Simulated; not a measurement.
**V_Li (site 2) (0) in a 88-atom cell of Li5SbO5 (C2/m)**

How does the lattice of Li5SbO5 (C2/m) respond to V_Li (site 2) at charge 0, and which states lie at the filling edge? The model is a cell of 88 host atoms with 1 Li taken out.

Calculated with an electronic-structure code; plane-wave PAW DFT, PBEsol; relaxation and single points of a defect supercell.

### 1. The structure

The cell holds 87 atoms: 39 Li, 8 Sb and 40 O. Cell: a = 10.478 Å, b = 10.478 Å, c = 11.601 Å, α = 107.4°, β = 107.4°, γ = 45.2°. It derives from Li5SbO5 (space group C2/m). Nearest the centre at fractional (0.500, 0.500, 0.750): O83 at 1.95 Å, O22 at 1.95 Å, O20 at 2.12 Å, O86 at 2.12 Å, Li78 at 2.64 Å, Li16 at 2.64 Å, Sb72 at 2.90 Å, Sb82 at 2.90 Å.

Coordinates:

```xyz
87
Lattice="9.6725 -4.0286 -0.0043 9.6725 4.0286 -0.0043 -3.7619 0.0000 10.9737" Properties=species:S:1:pos:R:3 pbc="T T T"
Li    1.5529    0.0000    3.6041
Li   -0.9405    0.0000    2.7434
Li    5.0423    0.0000    4.7159
Li    2.7493    0.0000    0.7667
Li    6.2387    0.0000    1.8784
Sb    0.0000    0.0000    0.0000
O    -0.1504    0.0000    4.5302
O     4.8363    0.0000   -0.0021
O     6.8633    0.0000    3.7355
O     0.9282    0.0000    1.7471
O     7.9420    0.0000    0.9524
Li   -0.3281    0.0000    9.0909
Li   -2.8214    0.0000    8.2302
Li    3.1614    0.0000   10.2027
Li    0.8683    0.0000    6.2535
Li    4.3578    0.0000    7.3653
Sb   -1.8809    0.0000    5.4868
O    -2.0313    0.0000   10.0170
O     2.9553    0.0000    5.4847
O     4.9824    0.0000    9.2223
O    -0.9527    0.0000    7.2339
O     6.0611    0.0000    6.4392
Li    6.3891    2.0143    3.6020
Li    3.8958    2.0143    2.7413
Li    9.8786    2.0143    4.7137
Li    7.5855    2.0143    0.7645
Li   11.0750    2.0143    1.8763
Sb    4.8363    2.0143   -0.0021
O     4.6858    2.0143    4.5281
O     9.6725    2.0143   -0.0043
O    11.6996    2.0143    3.7333
O     5.7645    2.0143    1.7450
O    12.7783    2.0143    0.9502
Li    4.5082    2.0143    9.0888
Li    2.0149    2.0143    8.2281
Li    7.9977    2.0143   10.2006
Li    5.7046    2.0143    6.2514
Li    9.1941    2.0143    7.3631
Sb    2.9553    2.0143    5.4847
O     2.8049    2.0143   10.0149
O     7.7916    2.0143    5.4826
O     9.8187    2.0143    9.2202
O     3.8836    2.0143    7.2318
O    10.8974    2.0143    6.4371
Li    6.3891   -2.0143    3.6020
Li    3.8958   -2.0143    2.7413
Li    9.8786   -2.0143    4.7137
Li    7.5855   -2.0143    0.7645
Li   11.0750   -2.0143    1.8763
Sb    4.8363   -2.0143   -0.0021
O     4.6858   -2.0143    4.5281
O     9.6725   -2.0143   -0.0043
O    11.6996   -2.0143    3.7333
O     5.7645   -2.0143    1.7450
O    12.7783   -2.0143    0.9502
Li    4.5082   -2.0143    9.0888
Li    2.0149   -2.0143    8.2281
Li    7.9977   -2.0143   10.2006
Li    5.7046   -2.0143    6.2514
Li    9.1941   -2.0143    7.3631
Sb    2.9553   -2.0143    5.4847
O     2.8049   -2.0143   10.0149
O     7.7916   -2.0143    5.4826
O     9.8187   -2.0143    9.2202
O     3.8836   -2.0143    7.2318
O    10.8974   -2.0143    6.4371
Li   11.2254    0.0000    3.5999
Li    8.7321    0.0000    2.7391
Li   14.7149    0.0000    4.7116
Li   12.4218    0.0000    0.7624
Li   15.9112    0.0000    1.8742
Sb    9.6725    0.0000   -0.0043
O     9.5221    0.0000    4.5259
O    14.5088    0.0000   -0.0064
O    16.5359    0.0000    3.7312
O    10.6008    0.0000    1.7428
O    17.6145    0.0000    0.9481
Li    9.3445    0.0000    9.0867
Li   12.8339    0.0000   10.1984
Li   10.5408    0.0000    6.2492
Li   14.0303    0.0000    7.3610
Sb    7.7916    0.0000    5.4826
O     7.6412    0.0000   10.0127
O    12.6279    0.0000    5.4804
O    14.6549    0.0000    9.2180
O     8.7198    0.0000    7.2296
O    15.7336    0.0000    6.4349
```

The host's dielectric constants go in as inputs: (3.28, 3.42, 3.24) for the electrons alone, principal values (10.17, 11.71, 14.19) with the ions, from a response run on this crystal (DFPT, PBEsol) at that run's own cell.

The cell's shortest repeat is 8.1 Å.

The total moment is held at 1 μB.

### 2. Relaxation, PBEsol

Each atom starts 0.05 Å or so off its site in a random direction: a symmetric start keeps its symmetry, and would miss off-centre moves and Jahn–Teller distortions. Forces are taken at one point at (¼, ¼, ¼). The electron count is odd, so at least one spin is unpaired; this run locks the moment at 1 μB.

The input, q0_M1.relax/input.yaml:

```yaml
crystal:
  lattice:
    - [4.83626049, -2.01428815, -0.002135]
    - [4.83626049, 2.01428815, -0.002135]
    - [-1.88092547, 0.0, 5.48682516]
  atoms:
    - { symbol: Li, position: [0.28832333, 0.28832333, 0.65709259] }
    - { symbol: Li, position: [0.0, 0.0, 0.5] }
    - { symbol: Li, position: [0.6885477, 0.6885477, 0.86002782] }
    - { symbol: Li, position: [0.3114523, 0.3114523, 0.13997218] }
    - { symbol: Li, position: [0.71167667, 0.71167667, 0.34290741] }
    - { symbol: Sb, position: [0.0, 0.0, 0.0] }
    - { symbol: O, position: [0.14502679, 0.14502679, 0.82576217] }
    - { symbol: O, position: [0.5, 0.5, 0.0] }
    - { symbol: O, position: [0.84208943, 0.84208943, 0.68146151] }
    - { symbol: O, position: [0.15791057, 0.15791057, 0.31853849] }
    - { symbol: O, position: [0.85497321, 0.85497321, 0.17423783] }
  supercell: [2, 2, 2]
  defects: [{ vacancy: 78 }]
basis:
  ecutwfc: 420
  xc_grid: 2
hamiltonian:
  xc: pbesol
kpoints:
  mp_grid: { grid: [1, 1, 1], shift: [0.25, 0.25, 0.25] }
magnetization:
  spin_polarized: true
  initial_magnetization: 1
  spin_locking: { lock_magnetization: hard }
scf:
  occupations: { method: fixed }
  max_iter: 60
output:
  forces: true
  charged_corrections:
    epsilon: [3.28, 3.42, 3.24]
    static_epsilon: [[14.06, 0.0, 0.71], [0.0, 11.71, 0.0], [0.71, 0.0, 10.3]]
relax:
  f_tol: 0.02
  max_steps: 80
  random_displacement: { amplitude: 0.05, seed: 5322 }
checkpoint:
  write: "../q0_M1.relax.run"
  compress: false
  write_wavefunctions: true
  write_every: 100000
```

Started as:

```
> dft run input.yaml --threads 4 --pin off --max-ram 7536MiB --backend cpu --events-out ev --progress --plain --runs-dir out
```

Numbers of over 12 decimals in the logs are rounded to 6 here.

Log:

```text
[... repeated set-up lines and file paths are left out, and long positions are rounded to six places ...]
Engine: dft, aarch64-unknown-linux-gnu
Pseudopotentials: kind: paw
Pseudopotential: Li, paw, valence charge 3, recommended cutoff 420 eV (normal), Li.paw
Pseudopotential: Sb, paw, valence charge 15, recommended cutoff 420 eV (normal), Sb.paw
Pseudopotential: O, paw, valence charge 6, recommended cutoff 420 eV (normal), O.paw
Functional definition: PBEsol
  exchange = pbesol_x
  correlation = pbesol_c
Crystal: 87 atoms, lattice volume = 855.080 Å³
Basis set: ecut = 420 eV, 16739 PW (Γ), exchange–correlation on 144×144×160 points (8 copies of the dense FFT grid, shifted against one another)
Bands: 326, of which v1, the nominal top of the filled ones, is band 239 counted from 1 (238 counted from 0)
Symmetry: 1 space group operations
k-points: 1
Non-local potential: Li, projectors of the file, l = 0: 3, l = 1: 2, l = 2: 1
Non-local potential: Sb, projectors of the file, l = 0: 2, l = 1: 2, l = 2: 2, l = 3: 2
Non-local potential: O, projectors of the file, l = 0: 2, l = 1: 2, l = 2: 1
PAW form: soft (Blöchl's): semilocal exchange-correlation on the pseudo side does not see the compensation charge
PAW frozen core: Sb, regenerated for the run's functional, and the local potential with it (the file was generated under x = pbe(κ = 0.804, μ = 0.219515), c = pbe(β = 0.066725))
PAW frozen core: O, regenerated for the run's functional, and the local potential with it (the file was generated under x = pbe(κ = 0.804, μ = 0.219515), c = pbe(β = 0.066725))
PAW one-centre angular grid: Li, 110 points (default); XC on 64 Gauss nodes
PAW one-centre angular grid: Sb, 590 points (default); XC on 64 Gauss nodes
PAW one-centre angular grid: O, 110 points (default); XC on 64 Gauss nodes
Initial density: superposition of atomic densities (chi_scale 0.1, normalization cell, long waves kept (reshape's long-wave potential 0.23 eV rms))
Starting moments: Σ|m| = 1 μB on 87 of 87 sites
Initial wavefunctions: pseudopotential atomic-orbital guess
Functional: x = pbesol(κ = 0.804, μ = 0.123457), c = pbesol(β = 0.046)
SCF iter   1: F=—  HF=-81693.816565 eV  |F-HF|=—  |Δ(HF+E_count)|=         —  Δρ=4.07e-2 (↑3.78e-2 ↓4.07e-2)  dr2=6.00e1  dr2_m=3.25e-1  M=1.000 μB ∫|m|=1.040 μB  β_m=0.30  ethr=3.10e-3  ⟨swp⟩=4.0  Hψ=2092  notcnv=0  defer=170
preconditioner: auto → Resta (q_TF=auto, 2.475 Å⁻¹)  ε∞=3.1  [insulator: Δε(μ)=0.085 eV  Ē_g=15.586 eV  n_scr=210 (ndim 8)  ℏωp=22.7 eV  f_vac=0.000  ε∞_Penn≈3.1]
spin=Collinear: Resta preconditioning applied to the charge; magnetization (m = ρ↑ − ρ↓) channel mixes plain (no charge-response kernel on spin).
SCF iter   2: F=—  HF=-81683.143918 eV  |F-HF|=—  |Δ(HF+E_count)|=    1.07e1  Δρ=2.92e-2 (↑2.49e-2 ↓2.92e-2)  dr2=2.42e1  dr2_m=4.00e-1  M=1.000 μB ∫|m|=1.072 μB  β_m=0.46  ethr=3.10e-3  ⟨swp⟩=2.0  Hψ=858  notcnv=0  defer=167
SCF iter   3: F=—  HF=-81678.928113 eV  |F-HF|=—  |Δ(HF+E_count)|=    4.22e0  Δρ=2.45e-2 (↑1.47e-2 ↓2.45e-2)  dr2=1.41e1  dr2_m=4.16e-1  M=1.000 μB ∫|m|=1.128 μB  β_m=0.43  ethr=3.10e-3  ⟨swp⟩=3.0  Hψ=963  notcnv=0  defer=164
SCF iter   4: F=—  HF=-81676.711406 eV  |F-HF|=—  |Δ(HF+E_count)|=    2.22e0  Δρ=1.53e-2 (↑4.99e-3 ↓1.53e-2)  dr2=3.55e0  dr2_m=3.94e-1  M=1.000 μB ∫|m|=1.136 μB  β_m=0.52  ethr=2.95e-3  ⟨swp⟩=2.0  Hψ=793  notcnv=0  defer=168
SCF iter   5: F=—  HF=-81676.840695 eV  |F-HF|=—  |Δ(HF+E_count)|=   1.29e-1  Δρ=1.45e-2 (↑6.10e-3 ↓1.45e-2)  dr2=3.96e0  dr2_m=2.20e-1  M=1.000 μB ∫|m|=1.134 μB  β_m=0.42  ethr=7.45e-4  ⟨swp⟩=2.0  Hψ=944  notcnv=0  defer=169
SCF iter   6: F=—  HF=-81676.422196 eV  |F-HF|=—  |Δ(HF+E_count)|=   4.18e-1  Δρ=4.86e-3 (↑2.27e-3 ↓4.86e-3)  dr2=5.06e-1  dr2_m=2.93e-2  M=1.000 μB ∫|m|=1.112 μB  β_m=0.58  ethr=7.45e-4  ⟨swp⟩=2.0  Hψ=591  notcnv=0  defer=170
SCF iter   7: F=—  HF=-81676.454337 eV  |F-HF|=—  |Δ(HF+E_count)|=   3.21e-2  Δρ=3.75e-3 (↑2.03e-3 ↓3.75e-3)  dr2=2.88e-1  dr2_m=1.43e-2  M=1.000 μB ∫|m|=1.116 μB  β_m=0.50  ethr=1.06e-4  ⟨swp⟩=2.5  Hψ=767  notcnv=0  defer=171
SCF iter   8: F=—  HF=-81676.437441 eV  |F-HF|=—  |Δ(HF+E_count)|=   1.69e-2  Δρ=1.21e-3 (↑6.49e-4 ↓1.21e-3)  dr2=3.36e-2  dr2_m=1.96e-3  M=1.000 μB ∫|m|=1.120 μB  β_m=0.52  ethr=6.04e-5  ⟨swp⟩=2.0  Hψ=717  notcnv=0  defer=171
SCF iter   9: F=—  HF=-81676.447298 eV  |F-HF|=—  |Δ(HF+E_count)|=   9.86e-3  Δρ=1.34e-3 (↑3.81e-4 ↓1.34e-3)  dr2=3.06e-2  dr2_m=2.54e-3  M=1.000 μB ∫|m|=1.123 μB  β_m=0.43  ethr=7.04e-6  ⟨swp⟩=2.0  Hψ=768  notcnv=0  defer=171
SCF iter  10: F=—  HF=-81676.447914 eV  |F-HF|=—  |Δ(HF+E_count)|=   6.16e-4  Δρ=5.90e-4 (↑2.44e-4 ↓5.90e-4)  dr2=4.99e-3  dr2_m=5.27e-4  M=1.000 μB ∫|m|=1.124 μB  β_m=0.53  ethr=6.41e-6  ⟨swp⟩=2.0  Hψ=723  notcnv=0  defer=171
SCF iter  11: F=—  HF=-81676.449452 eV  |F-HF|=—  |Δ(HF+E_count)|=   1.54e-3  Δρ=2.36e-4 (↑1.36e-4 ↓2.36e-4)  dr2=1.24e-3  dr2_m=6.82e-5  M=1.000 μB ∫|m|=1.124 μB  β_m=0.55  ethr=1.05e-6  ⟨swp⟩=2.0  Hψ=768  notcnv=0  defer=171
SCF iter  12: F=—  HF=-81676.450331 eV  |F-HF|=—  |Δ(HF+E_count)|=   8.80e-4  Δρ=1.09e-4 (↑7.93e-5 ↓1.09e-4)  dr2=2.65e-4  dr2_m=1.27e-5  M=1.000 μB ∫|m|=1.124 μB  β_m=0.51  ethr=2.60e-7  ⟨swp⟩=2.0  Hψ=787  notcnv=0  defer=171
SCF iter  13: F=—  HF=-81676.450479 eV  |F-HF|=—  |Δ(HF+E_count)|=   1.48e-4  Δρ=4.51e-5 (↑3.42e-5 ↓4.51e-5)  dr2=4.19e-5  dr2_m=2.88e-6  M=1.000 μB ∫|m|=1.124 μB  β_m=0.61  ethr=5.56e-8  ⟨swp⟩=2.0  Hψ=783  notcnv=0  defer=171
SCF iter  14: F=—  HF=-81676.450521 eV  |F-HF|=—  |Δ(HF+E_count)|=   4.13e-5  Δρ=2.65e-5 (↑1.77e-5 ↓2.65e-5)  dr2=1.50e-5  dr2_m=5.63e-7  M=1.000 μB ∫|m|=1.124 μB  β_m=0.56  ethr=8.78e-9  ⟨swp⟩=2.0  Hψ=783  notcnv=0  defer=171
SCF iter  15: F=—  HF=-81676.450525 eV  |F-HF|=—  |Δ(HF+E_count)|=   4.68e-6  Δρ=2.89e-5 (↑8.60e-6 ↓2.89e-5)  dr2=1.21e-5  dr2_m=1.37e-6  M=1.000 μB ∫|m|=1.123 μB  β_m=0.53  ethr=2.10e-9  ⟨swp⟩=4.0  Hψ=1452  notcnv=0
SCF iter  16: F=—  HF=-81676.450527 eV  |F-HF|=—  |Δ(HF+E_count)|=   2.12e-6  Δρ=1.65e-5 (↑5.18e-6 ↓1.65e-5)  dr2=4.45e-6  dr2_m=4.20e-7  M=1.000 μB ∫|m|=1.123 μB  β_m=0.42  ethr=2.10e-9  ⟨swp⟩=3.0  Hψ=1306  notcnv=0
SCF iter  17: F=-81676.450528 eV  HF=-81676.450528 eV  |F-HF|=1.05e-7  |Δ(HF+E_count)|=   1.91e-7  Δρ=4.75e-6 (↑2.27e-6 ↓4.75e-6)  dr2=4.22e-7  dr2_m=3.28e-8  M=1.000 μB ∫|m|=1.123 μB  ethr=9.33e-10  ⟨swp⟩=2.0  Hψ=1137  notcnv=0
SCF 1 converged in 17 iterations: F = -81676.450528 eV  dr2 = 4.22e-7
  greatest PAW one-centre occupation: 1.000 electrons in one spin orbital (limit 2), on the Li atom at site 68 (counted from 0), in its partial waves of l = 0
[...]
relax step   3: F+E_penalty+E_count = -81677.67359746 eV  Δ(F+E_penalty+E_count) = -2.824e-1 eV  max|allowed force component| = 1.696e-1 eV/Å  Δτ_max = 0.2000 Å  (13 SCF iters, dr2 threshold 2.61e-5 eV, accepted)
relax step   4: F+E_penalty+E_count = -81677.71773749 eV  Δ(F+E_penalty+E_count) = -4.414e-2 eV  max|allowed force component| = 1.174e-1 eV/Å  Δτ_max = 0.1827 Å  (11 SCF iters, dr2 threshold 1.99e-6 eV, accepted)
relax step   5: F+E_penalty+E_count = -81677.76628614 eV  Δ(F+E_penalty+E_count) = -4.855e-2 eV  max|allowed force component| = 3.979e-2 eV/Å  Δτ_max = 0.1060 Å  (11 SCF iters, dr2 threshold 9.51e-7 eV, accepted)
SCF iter   1: F=—  HF=-81677.770719 eV  |F-HF|=—  |Δ(HF+E_count)|=         —  Δρ=6.84e-4 (↑6.28e-4 ↓6.84e-4)  dr2=8.17e-3  dr2_m=1.28e-4  M=1.000 μB ∫|m|=1.133 μB  β_m=0.30  ethr=1.75e-5  ⟨swp⟩=5.0  Hψ=1326  notcnv=0  defer=171
SCF iter   2: F=—  HF=-81677.769957 eV  |F-HF|=—  |Δ(HF+E_count)|=   7.63e-4  Δρ=4.75e-4 (↑4.46e-4 ↓4.75e-4)  dr2=4.14e-3  dr2_m=5.48e-5  M=1.000 μB ∫|m|=1.133 μB  β_m=0.62  ethr=1.71e-6  ⟨swp⟩=1.0  Hψ=668  notcnv=0  defer=171
SCF iter   3: F=—  HF=-81677.769654 eV  |F-HF|=—  |Δ(HF+E_count)|=   3.03e-4  Δρ=4.15e-4 (↑1.84e-4 ↓4.15e-4)  dr2=3.21e-3  dr2_m=1.84e-4  M=1.000 μB ∫|m|=1.133 μB  β_m=0.50  ethr=8.67e-7  ⟨swp⟩=2.0  Hψ=787  notcnv=0  defer=166
SCF iter   4: F=—  HF=-81677.769323 eV  |F-HF|=—  |Δ(HF+E_count)|=   3.30e-4  Δρ=1.81e-4 (↑5.90e-5 ↓1.81e-4)  dr2=5.66e-4  dr2_m=4.25e-5  M=1.000 μB ∫|m|=1.133 μB  β_m=0.41  ethr=6.74e-7  ⟨swp⟩=2.0  Hψ=735  notcnv=0  defer=166
SCF iter   5: F=—  HF=-81677.769285 eV  |F-HF|=—  |Δ(HF+E_count)|=   3.88e-5  Δρ=3.90e-5 (↑3.41e-5 ↓3.90e-5)  dr2=2.88e-5  dr2_m=4.40e-7  M=1.000 μB ∫|m|=1.133 μB  β_m=0.51  ethr=1.19e-7  ⟨swp⟩=2.0  Hψ=521  notcnv=0  defer=166
SCF iter   6: F=—  HF=-81677.768639 eV  |F-HF|=—  |Δ(HF+E_count)|=   6.46e-4  Δρ=3.52e-5 (↑1.87e-5 ↓3.52e-5)  dr2=2.22e-5  dr2_m=1.18e-6  M=1.000 μB ∫|m|=1.133 μB  β_m=0.47  ethr=6.04e-9  ⟨swp⟩=2.0  Hψ=773  notcnv=0  defer=166
SCF iter   7: F=—  HF=-81677.768640 eV  |F-HF|=—  |Δ(HF+E_count)|=   1.73e-6  Δρ=1.63e-5 (↑8.09e-6 ↓1.63e-5)  dr2=4.72e-6  dr2_m=2.72e-7  M=1.000 μB ∫|m|=1.133 μB  β_m=0.43  ethr=4.65e-9  ⟨swp⟩=2.0  Hψ=760  notcnv=0  defer=166
SCF iter   8: F=—  HF=-81677.768641 eV  |F-HF|=—  |Δ(HF+E_count)|=   4.89e-7  Δρ=5.31e-6 (↑4.49e-6 ↓5.31e-6)  dr2=5.68e-7  dr2_m=1.31e-8  M=1.000 μB ∫|m|=1.133 μB  β_m=0.48  ethr=9.90e-10  ⟨swp⟩=2.0  Hψ=710  notcnv=0  defer=166
SCF iter   9: F=—  HF=-81677.768641 eV  |F-HF|=—  |Δ(HF+E_count)|=   4.43e-7  Δρ=2.21e-6 (↑1.91e-6 ↓2.21e-6)  dr2=1.20e-7  dr2_m=2.05e-9  M=1.000 μB ∫|m|=1.133 μB  β_m=0.56  ethr=1.19e-10  ⟨swp⟩=2.0  Hψ=700  notcnv=0  defer=166
iter 10 did not close the SCF: its close was put off for a magnetic moment that had not settled (scf_convergence_deferred on its scf_iter line)
SCF iter  10: F=-81677.768641 eV  HF=-81677.768641 eV  |F-HF|=2.38e-8  |Δ(HF+E_count)|=   1.62e-7  Δρ=1.84e-6 (↑1.04e-6 ↓1.84e-6)  dr2=7.37e-8  dr2_m=2.42e-9  M=1.000 μB ∫|m|=1.133 μB  β_m=0.47  ethr=2.10e-11  ⟨swp⟩=3.0  Hψ=1424  notcnv=0
SCF iter  11: F=-81677.768641 eV  HF=-81677.768641 eV  |F-HF|=1.09e-8  |Δ(HF+E_count)|=   1.34e-8  Δρ=5.79e-7 (↑4.93e-7 ↓5.79e-7)  dr2=7.02e-9  dr2_m=1.37e-10  M=1.000 μB ∫|m|=1.133 μB  ethr=1.54e-11  ⟨swp⟩=1.0  Hψ=1425  notcnv=0
SCF 6 converged in 11 iterations: F = -81677.768641 eV  dr2 = 7.02e-9
relax step   6: F+E_penalty+E_count = -81677.76864143 eV  Δ(F+E_penalty+E_count) = -2.355e-3 eV  max|allowed force component| = 1.210e-2 eV/Å  Δτ_max = 0.0278 Å  (11 SCF iters, accepted)
NSCF: frozen V_eff on 1 k-points
the band table was solved once a step of the walk had ended and its energy, with any forces and stress, was formed, with the checks that follow a solve (2994 applications of the Hamiltonian). They found nothing against the state; [...]
SCF converged after 11 iterations
Stability checked in part: among states of this total moment the steps that led to this state did not find it unstable. No probe was made; neither looks for a lower state of another moment (fixed_total_moment; see scf.lower_state_search)
Magnetization: 1.0000 μB (239.0000 up, 238.0000 down)
Absolute magnetization: 1.1338 μB (∫|ρ↑−ρ↓|, with the PAW one-centre terms)
Spin contamination: 0.0012 ħ² per cell (⟨S²⟩ above its minimum at these occupations)
Per-site moments (μB) at R_I (Å): [(-1.9589161765222994e-6, 0.803022), (6.548785847362154e-5, 0.805565), (0.000911642, 0.804815), [... 84 left out ...]
Free energy (F): -81677.768641 eV
Harris-Foulkes:  -81677.768641 eV  (|F-HF|=1.09e-8)
Internal energy: -81677.768641 eV  (E = F + TS)
E sigma→0 (E₀):  -81677.768641 eV
Fermi energy:    4.781466 (↑ 4.757989, ↓ 4.781466) eV
--- Per-component energies (eV) ---
  E_band       = -5062.480783
  E_kinetic    = 9603.478716
  E_local      = -36380.774078  (includes V_loc(G=0)·N_el)
  E_nonlocal   = 3635.595215
  E_hartree    = 14576.852220
  E_xc         = -4466.612453
  E_vxc        = -5104.191045  (∫ρ·V_xc dr)
  E_paw        = -42937.346528  (= ΣΔE_a)
  E_vpaw       = -5970.394368  (= ΣTr[D̂ρ^β])
  E_aug_tail   = 0.098399  (compensation charges beyond the density's cutoff)
  E_ewald      = -25713.126505
  E_core_change = 4.066372  (= ΣΔE_core)
  E_smearing   = -0.000000  (= −TS)
  E_closure    = 0.000000  (closes the sum)
  Σ components = -81677.768641   (vs F -81677.768641, Δ=0.00e0)
--- Forces (eV/Å), atoms counted from 1 ---
  atom   1  Li     0.00155967     0.00155039    -0.00052924
  atom   2  Li    -0.00112585     0.00049916     0.00015510
  [... 13 atoms left out ...]
  atom  16  Li    -0.00238755    -0.00161778     0.00182918
  [... 3 atoms left out ...]
  atom  20  O      0.00158154    -0.00020846    -0.00000994
  [... 1 atom left out ...]
  atom  22  O      0.00067861    -0.00208624    -0.00423751
  [... 13 atoms left out ...]
  atom  36  Li     0.00167896     0.00032268    -0.00107914
  [... 21 atoms left out ...]
  atom  58  Li    -0.00072430     0.00007548    -0.00192065
  [... 13 atoms left out ...]
  atom  72  Sb    -0.00638657     0.00177766    -0.00591651
  [... 5 atoms left out ...]
  atom  78  Li     0.00275645    -0.00057786     0.00055796
  [... 3 atoms left out ...]
  atom  82  Sb     0.00374185     0.00229638     0.00748415
  atom  83  O      0.00069561    -0.00240938     0.00447360
  [... 2 atoms left out ...]
  atom  86  O     -0.00230981    -0.00000636    -0.00062971
  [... 1 atom left out ...]
  max |Σ_I F_I| component: 4.49e-5 eV/Å
--- Band table (eV) ---
  k-point 0 ↑: bands = ["-37.5759", "-37.5737", "-37.5569", "-37.5081", [... 318 left out ...] "17.0802", "17.1021", "17.2630", "17.3719"]
  k-point 0 ↓: bands = ["-37.5761", "-37.5740", "-37.5604", "-37.5082", [... 318 left out ...] "17.0868", "17.1076", "17.2684", "17.3785"]
--- Relaxed structure (6 steps of the walk, 6 accepted, 0 SCFs on fresh bases) ---
  F+E_penalty+E_count = -81677.76864143 eV   max|allowed force component| = 1.210e-2 eV/Å
  atoms:
    - { symbol: Li, position: [0.147377, 0.145921, 0.329856] }
    - { symbol: Li, position: [0.004242, -0.004051, 0.249504] }
    [... 13 atoms left out ...]
    - { symbol: Li, position: [0.367797, 0.366133, 0.679118] }
    [... 3 atoms left out ...]
    - { symbol: O, position: [0.421468, 0.408304, 0.848968] }
    [... 1 atom left out ...]
    - { symbol: O, position: [0.427301, 0.422446, 0.575851] }
    [... 13 atoms left out ...]
    - { symbol: Li, position: [0.345208, 0.837817, 0.927116] }
    [... 21 atoms left out ...]
    - { symbol: Li, position: [0.840448, 0.345582, 0.928873] }
    [... 13 atoms left out ...]
    - { symbol: Sb, position: [0.499304, 0.498440, -0.001773] }
    [... 5 atoms left out ...]
    - { symbol: Li, position: [0.633981, 0.632270, 0.819861] }
    [... 3 atoms left out ...]
    - { symbol: Sb, position: [0.501708, 0.500835, 0.500815] }
    - { symbol: O, position: [0.577544, 0.572977, 0.923186] }
    [... 2 atoms left out ...]
    - { symbol: O, position: [0.592091, 0.578405, 0.650066] }
    [... 1 atom left out ...]
```

The job ended after 4.3 min (4 threads of Arm Neoverse V1, shared host; peak memory 3.3 GiB; 17 min of CPU time).

[end of part 1 of 2]

[Logs are printed without paths, hosts, clocks, repeated set-up lines and the standing remarks that a program may print on its own settings, such as how far it seeks lower states.]

[Hosts, paths, dates, database ids (printed as entryN), source tags and the programs' standing remarks are cut or masked in the printed files.]

[A defect's name tells the site on which it was built; relaxed atoms can leave that site.]

[For some hosts the program warned that the k-mesh of the response run may be too coarse for force constants and the static dielectric constant; such warnings are not shown here.]
